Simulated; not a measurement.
# ScBiO3 (C2/c): the gap up the ladder of methods, part 2 of 2

Aim: the gap of ScBiO3 (C2/c) at several levels of theory on one structure, with the time that each takes.

Density functionals, hybrids and G0W0, plane waves, PAW. Known limits of the many-body steps: finite bands, screening cutoff and k mesh; no spin-orbit coupling in G0W0; screening cutoff under 40 eV in some runs.

So far. Step 4 (r2SCAN on the 6×6×4 mesh): Over mesh and listed points the gap is 3.322 eV, from k = (-0.500, 0.000, 0.500) to k = (-0.500, -0.500, 0.000). The least direct gap found is 3.490 eV, at k = (-0.500, -0.500, 0.000). r2SCAN against LDA: 3.322 − 2.832 = +0.490 eV. The runs also differ in plane-wave cutoff (420 eV and 500 eV), so how much of this comes from the functional alone is not known.

In doubt: masses and optical values from hybrid runs of this build are listed as unsure (step 7), which bears on the screening that GW takes from such a start.

**6. G0W0@LDA, 4×4×2 mesh, 949 empty bands, screening to 130 eV, PAW set soft_1 files**

G0W0 replaces the xc potential by a self-energy built once from the orbitals of the start. Levels are corrected in the window of bands that the input names, at points of the mesh.

This step: G0W0 on LDA, plane waves, PAW; PAW set soft_1.

File input.yaml:

```yaml
crystal:
  lattice:
    - [4.990429, -2.946812, 0.0]
    - [4.990429, 2.946812, 0.0]
    - [-3.288007, 0.0, 9.594851]
  atoms:
    - { symbol: Sc, position: [0.5, 0.0, 0.0] }
    - { symbol: Sc, position: [0.7467744295, 0.2532255705, 0.75] }
    - { symbol: Sc, position: [0.0, 0.5, 0.5] }
    - { symbol: Sc, position: [0.2532255705, 0.7467744295, 0.25] }
    - { symbol: Bi, position: [0.3068079702, 0.9668261159, 0.6377382856] }
    - { symbol: Bi, position: [0.9668261159, 0.3068079702, 0.1377382856] }
    - { symbol: Bi, position: [0.6931920298, 0.0331738841, 0.3622617144] }
    - { symbol: Bi, position: [0.0331738841, 0.6931920298, 0.8622617144] }
    - { symbol: O, position: [0.1733092497, 0.1188896856, 0.8377623058] }
    - { symbol: O, position: [0.7310255316, 0.1042719339, 0.9161184122] }
    - { symbol: O, position: [0.6309143319, 0.687847841, 0.3621311594] }
    - { symbol: O, position: [0.8811103144, 0.8266907503, 0.6622376942] }
    - { symbol: O, position: [0.312152159, 0.3690856681, 0.1378688406] }
    - { symbol: O, position: [0.3690856681, 0.312152159, 0.6378688406] }
    - { symbol: O, position: [0.1042719339, 0.7310255316, 0.4161184122] }
    - { symbol: O, position: [0.8957280661, 0.2689744684, 0.5838815878] }
    - { symbol: O, position: [0.8266907503, 0.8811103144, 0.1622376942] }
    - { symbol: O, position: [0.687847841, 0.6309143319, 0.8621311594] }
    - { symbol: O, position: [0.2689744684, 0.8957280661, 0.0838815878] }
    - { symbol: O, position: [0.1188896856, 0.1733092497, 0.3377623058] }
kpoints:
  mp_grid: { grid: [4, 4, 2] }
hamiltonian:
  xc: lda
  pseudopotentials: { kind: paw, paw: { folder: soft_1 }, xc_functional: pbe }
scf:
  occupations: { method: fixed }
gw:
  n_empty_bands: 949
  ecut_chi: 130.0
  qp_bands: [v4, c4]
  qp_kpoints: band_edges
  screening: { model: contour_deformation }
```

On the command line:

```
$ dft run input.yaml --threads 24 --pin off --max-ram 82944MiB --backend cuda --events-out ev --progress --plain --runs-dir out --devices 1 --max-vram 78GiB
```

Numbers of over 12 decimals in the logs are rounded to 6 here.

The program printed:

```text
GPUs: using 1 of 1 available (devices: 1).
[...]
Crystal: 20 atoms, lattice volume = 282.201 Å³
Basis set: ecut = 420 eV, 5505 PW (Γ)
Bands: 108, of which v1, the nominal top of the filled ones, is band 88 counted from 1 (87 counted from 0)
Symmetry: 4 space group operations
[...]
k-points: 14 of 32
[...]
7    90     12.5566   -11.0555    -3.9906   -16.0230  0.7926    13.5454    13.5335  root
     7    91     12.5641   -11.1089    -4.0436   -16.1717  0.7915    13.5958    13.5832  root
[...]
13    89     11.8425   -10.5198    -3.5901   -14.9342  0.8015    12.6738    12.6668  root
    13    90     11.8425   -10.5198    -3.5901   -14.9342  0.8015    12.6738    12.6668  root
    13    91     12.3455   -10.3407    -4.4763   -15.9572  0.7908    13.5024    13.4857  root
    13    92     12.3455   -10.3407    -4.4763   -15.9572  0.7908    13.5024    13.4857  root
[key lines of the parts left out:]
SCF converged after 11 iterations
```

Elapsed: 58 s, on 1 × NVIDIA GB200 (shared by 2 runs) with 24 threads of Arm Neoverse V2, shared host; peak memory 4.8 GiB; 2.6 min of CPU time.

This step gave:

- bands summed: 1037
- RPA ε∞ on this mesh (eigenvalues): 5.189, 5.547, 5.771
- plane waves in the screening matrix: 965
- G0W0 gap over the corrected points: 3.848 eV
- k of the valence top: 0, -0.5, -0.5
- k of the conduction bottom: -0.5, -0.5, 0
- starting gap on the mesh: 2.832 eV
- Z at the valence top: 0.7462
- Z at the conduction bottom: 0.8045
- least direct G0W0 gap over the corrected points: 4.041 eV

Over all 14 irreducible mesh points the G0W0 gap is 3.848 eV, from k = (0.000, -0.500, -0.500) to k = (-0.500, -0.500, 0.000). The LDA gap of this run on the mesh is 2.832 eV. The two states that bound the G0W0 gap lie that far apart at the start, so the correction of the gap is 3.848 − 2.832 = +1.016 eV.

**7. G0W0@HSE06, 4×4×2 mesh, 441 empty bands, screening to 78 eV, PAW set soft_1 files**

This step: G0W0 on HSE06, plane waves, PAW; PAW set soft_1.

Changes to input.yaml since step 6:

```diff
@@ -29,4 +29,4 @@
 hamiltonian:
-  xc: lda
-  pseudopotentials: { kind: paw, paw: { folder: soft_1 }, xc_functional: pbe }
+  xc: hse06
+  pseudopotentials: { kind: paw, paw: { folder: soft_1 } }
 scf:
@@ -34,4 +34,4 @@
 gw:
-  n_empty_bands: 949
-  ecut_chi: 130.0
+  n_empty_bands: 441
+  ecut_chi: 78
   qp_bands: [v4, c4]
```

The program printed:

```text
GPUs: using 1 of 1 available (devices: 1).
[...]
Crystal: 20 atoms, lattice volume = 282.201 Å³
Basis set: ecut = 420 eV, 5505 PW (Γ)
Bands: 108, of which v1, the nominal top of the filled ones, is band 88 counted from 1 (87 counted from 0)
Symmetry: 4 space group operations
[...]
k-points: 14 of 32
[...]
7    89     13.4368   -10.5138    -3.3433   -14.5481  0.8281    14.1317    14.1278  root
     7    90     13.4669   -10.3563    -3.4409   -14.4767  0.8299    14.1501    14.1464  root
     7    91     13.4903   -10.4823    -3.4523   -14.6449  0.8298    14.2047    14.2007  root
[...]
13    89     12.6762    -9.7795    -3.2333   -13.5850  0.8360    13.2507    13.2484  root
    13    90     12.6762    -9.7795    -3.2333   -13.5850  0.8360    13.2507    13.2484  root
    13    91     13.3175    -9.8937    -3.6408   -14.2485  0.8303    14.0356    14.0315  root
    13    92     13.3175    -9.8937    -3.6408   -14.2485  0.8303    14.0356    14.0315  root
```

Elapsed: 67 s, on 1 × NVIDIA GB200 (shared by 2 runs) with 24 threads; peak memory 3.9 GiB; 4.8 min of CPU time.

Numbers from this step:

```yaml
bands_summed: 529
rpa_eps_infinity_on_this_mesh_eigenvalues: 4.004, 4.229, 4.350
plane_waves_in_the_screening_matrix: 441
g0w0_gap_over_the_corrected_points: 4.235 eV
k_of_the_valence_top: 0, -0.5, -0.5
k_of_the_conduction_bottom: -0.5, -0.5, 0
starting_gap_on_the_mesh: 3.995 eV
z_at_the_valence_top: 0.7917
z_at_the_conduction_bottom: 0.8385
least_direct_g0w0_gap_over_the_corrected_points: 4.428 eV
```

Over all 14 irreducible mesh points the G0W0 gap is 4.235 eV, from k = (0.000, -0.500, -0.500) to k = (-0.500, -0.500, 0.000). The HSE06 gap of this run on the mesh is 3.995 eV. The two states that bound the G0W0 gap lie that far apart at the start, so the correction of the gap is 4.235 − 3.995 = +0.240 eV. G0W0@HSE06 against G0W0@LDA with 529 bands (a further run, in the table below): 4.235 − 3.751 = +0.484 eV, with the same mesh, files and cutoffs, and both edges at the same k points.

**8. Gap and time by level**

Each gap is the least one over the points named; times are wall times on shared hosts, not benchmarks. A G0W0 time includes the run's own self-consistent start. Runs with listed points see these and the mesh alone, so an edge that moves elsewhere is missed. Rows marked * are further runs, not shown as steps, whose inputs differ from the G0W0 step on the same start in the columns given; solver thresholds can differ too. Symmetry makes (-0.500, 0.000, 0.500) and (0.000, -0.500, -0.500) one point.

```csv
level,mesh,"files, cutoff","bands summed, screening",points,gap (eV),valence top,conduction bottom,least direct gap (eV),time
LDA,6×6×4,"soft_1 PAW, 420 eV",-,mesh and path,2.832,"(-0.500, 0.000, 0.500)","(-0.500, -0.500, 0.000)",2.990,3.6 s
LDA+SOC,6×6×4,"soft_1 PAW, 420 eV",-,mesh and listed points,2.560,"(-0.500, 0.000, 0.500)","(-0.500, -0.500, 0.000)",2.716,4.7 s
r2SCAN,6×6×4,"soft_1 PAW, 500 eV",-,mesh and listed points,3.322,"(-0.500, 0.000, 0.500)","(-0.500, -0.500, 0.000)",3.490,3.5 s
HSE06,4×4×2,"soft_1 PAW, 420 eV",-,mesh and listed points,3.995,"(-0.500, 0.000, 0.500)","(-0.500, -0.500, 0.000)",4.171,24 s
G0W0@LDA*,4×4×2,"soft_1 PAW, 420 eV","244, 39 eV",all 14 irreducible mesh points,3.810,"(0.000, -0.500, -0.500)","(-0.500, -0.500, 0.000)",4.010,12 s
G0W0@LDA*,4×4×2,"soft_1 PAW, 420 eV","529, 78 eV",all 14 irreducible mesh points,3.751,"(0.000, -0.500, -0.500)","(-0.500, -0.500, 0.000)",3.947,18 s
G0W0@LDA,4×4×2,"soft_1 PAW, 420 eV","1037, 130 eV",all 14 irreducible mesh points,3.848,"(0.000, -0.500, -0.500)","(-0.500, -0.500, 0.000)",4.041,58 s
G0W0@LDA*,2×2×2,"soft_1 PAW, 420 eV","529, 78 eV",all 6 irreducible mesh points,3.726,"(0.000, -0.500, -0.500)","(-0.500, -0.500, 0.000)",3.920,6.1 s
G0W0@HSE06,4×4×2,"soft_1 PAW, 420 eV","529, 78 eV",all 14 irreducible mesh points,4.235,"(0.000, -0.500, -0.500)","(-0.500, -0.500, 0.000)",4.428,67 s
```

**9. Outcome**

```
LDA, over mesh and path                                           : 2.832 eV
LDA+SOC, over mesh and listed points                              : 2.560 eV
r2SCAN, over mesh and listed points                               : 3.322 eV
HSE06, over mesh and listed points                                : 3.995 eV
G0W0@LDA (1037 bands, 4×4×2), over all 14 irreducible mesh points : 3.848 eV
G0W0@HSE06, over all 14 irreducible mesh points                   : 4.235 eV
known limits                                                      : finite bands, screening cutoff and k mesh; no spin-orbit coupling in G0W0; screening cutoff under 40 eV in some runs
```

In words: The rows run from 2.560 eV (LDA+SOC) to 4.235 eV (G0W0@HSE06). They differ in mesh, plane-wave cutoff, bands and screening cutoff of G0W0 and the points over which the gap was sought as well as in level, so only pairs that share these are like for like. LDA+SOC against LDA: 2.560 − 2.832 = −0.272 eV, with the same mesh, set of files (read in its fully relativistic form for the spin-orbit run) and cutoff, and both edges at the same k points. The spin-orbit run sees mesh and listed points alone, so its gap is an upper bound: the coupling can move an edge off these points, and the change over the zone, its sign included where it is small, is not known. G0W0@HSE06 against G0W0@LDA with 529 bands: 4.235 − 3.751 = +0.484 eV, with the same mesh, files and cutoffs, and both edges at the same k points. G0W0@LDA (1037 bands, 4×4×2) moves the gap of its own start on the mesh by 3.848 − 2.832 = +1.016 eV, between the same two levels. Both edges that LDA shows over mesh and path lie at k points where levels were corrected. Levels at other points were not corrected, so a lower G0W0 gap elsewhere in the zone is not ruled out. G0W0@HSE06 moves the gap of its own start on the mesh by 4.235 − 3.995 = +0.240 eV, between the same two levels. Both edges that HSE06 shows over mesh and listed points lie at k points where levels were corrected. Levels at other points were not corrected, so a lower G0W0 gap elsewhere in the zone is not ruled out. What spin-orbit coupling does to the G0W0 levels was not computed, so no sum with the G0W0 gap is formed. For G0W0@LDA: from 244 bands and 39 eV to 1037 bands and 130 eV the gap moves by 3.848 − 3.810 = +0.038 eV (rung by rung 3.810, 3.751, 3.848 eV); bands and screening cutoff rise together, so their parts are not told apart. The gap turns back along the series (3.810, 3.751, 3.848 eV), so no line is drawn and the limit is not known. The other G0W0 rows are shown at one basis each (529 bands), so their distance from the limit is not known here. With the 2×2×2 mesh in place of the 4×4×2 mesh and all else as in the G0W0@LDA row with 529 bands, the gap differs by 3.726 − 3.751 = −0.025 eV, and that of the start by 2.824 − 2.832 = −0.008 eV. The G0W0 runs are scalar-relativistic. G0W0 is shown with one set of atomic data (soft_1 PAW), so the error from the files is not known here. A screening cutoff under 40 eV is crude: G0W0@LDA with 244 bands at 39 eV.

[Paths, hosts, dates, memory and timing lines, banners, echoed tables and standing remarks are left out of the program output.]

[Logs are printed without paths, hosts, clocks, repeated set-up lines and the standing remarks that a program may print on its own settings, such as how far it seeks lower states.]

[Runs of the session that timed out or met a known fault of the program may be left out.]

[Cells called generated may have been cut or substituted from an entry of the Crystallography Open Database or the Materials Project.]

[Hosts, paths, dates, database ids (printed as entryN), source tags and the programs' standing remarks are cut or masked in the printed files.]

[Where an RPA ε∞ is given, it is that of the G0W0 mesh and is not shown converged in it. Names of k-points follow the symmetry that the program found, which can be lower than the space group named. Band edges on a path are those of the sampled points; other points can move an edge, and change direct to indirect where valleys lie close.]

[Hybrid gaps are those of their k-mesh and are not shown converged in it.]
